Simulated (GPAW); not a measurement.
LiNbO3 (R3c), treated twice.

It takes space group R3c (No. 161, trigonal). The conventional cell has a = 5.152 Å, b = 5.152 Å, c = 13.869 Å, α = 90.00°, β = 90.00°, γ = 120.00°. Li has 6 O at 2.07 to 2.24 Å nearest. Nb has 6 O at 1.88 to 2.13 Å nearest. O has 2 Nb at 1.88 to 2.13 Å and 2 Li at 2.07 to 2.24 Å nearest. Farther neighbours and most contacts between anions are not listed.

```xyz
10
Lattice="2.5758 1.4871 4.6230 -2.5758 1.4871 4.6230 0.0000 -2.9743 4.6230" Properties=species:S:1:pos:R:3 pbc="T T T"
Li    0.0000    0.0000    3.9041
Li    0.0000    0.0000   10.8386
Nb    0.0000    0.0000    0.0008
Nb    0.0000    0.0000    6.9353
O    -0.6338   -1.4403    5.5026
O     1.5642    0.1713    5.5026
O    -0.9305    1.2690    5.5026
O    -1.6453   -0.2181    7.8141
O     0.6338    1.5340    7.8141
O     1.0116   -1.3159    7.8141
```

The cell and positions come from the Crystallography Open Database and are kept as given unless a step says otherwise.

The first (GPAW, G0W0 on PBE, PAW, 4×4×4 mesh, 85 bands, screening to 50 eV, Godby-Needs plasmon pole) moved the gap on the mesh from 3.59 eV to 5.64 eV.

What gap does the second give (GPAW, G0W0 with rALDA vertex on PBE, PAW, 4×4×4 mesh, 40 bands, screening to 30 eV, Godby-Needs plasmon pole)?

6.81 eV, that is +1.17 eV from the first. 

These stock PAW sets were not made for GW.

In the G0W0 with rALDA vertex run levels were corrected at 2 k points alone, so a gap called «on the mesh» is the least over those, and an edge elsewhere would be missed.

Wall times in the study that this comes from, which may hold more runs than are used here (GPAW, PBE, LiNbO3, 10 atoms, k-mesh 4×4×4, cutoff 600 eV), all on 8 MPI ranks of AMD EPYC 9R45 (Zen 5), shared host:

| run | bands | screening cutoff | frequencies | wall time |
| --- | --- | --- | --- | --- |
| states at fixed density | 95 | – | – | 10 s |
| GW | 85 | 50 eV | plasmon pole | 96 s |
| GW | 40 | 30 eV | plasmon pole | 30 s |

Each time is that of one step. Some steps read the files of earlier runs, which need not all be listed here.

[Paths, hosts, dates, memory and timing lines, banners, echoed tables and standing remarks are left out of the program output.]

[Logs are printed without paths, hosts, clocks, repeated set-up lines and the standing remarks that a program may print on its own settings, such as how far it seeks lower states.]

[Runs of the session that timed out or met a known fault of the program may be left out.]

[Hosts, paths, dates, database ids (printed as entryN), source tags and the programs' standing remarks are cut or masked in the printed files.]
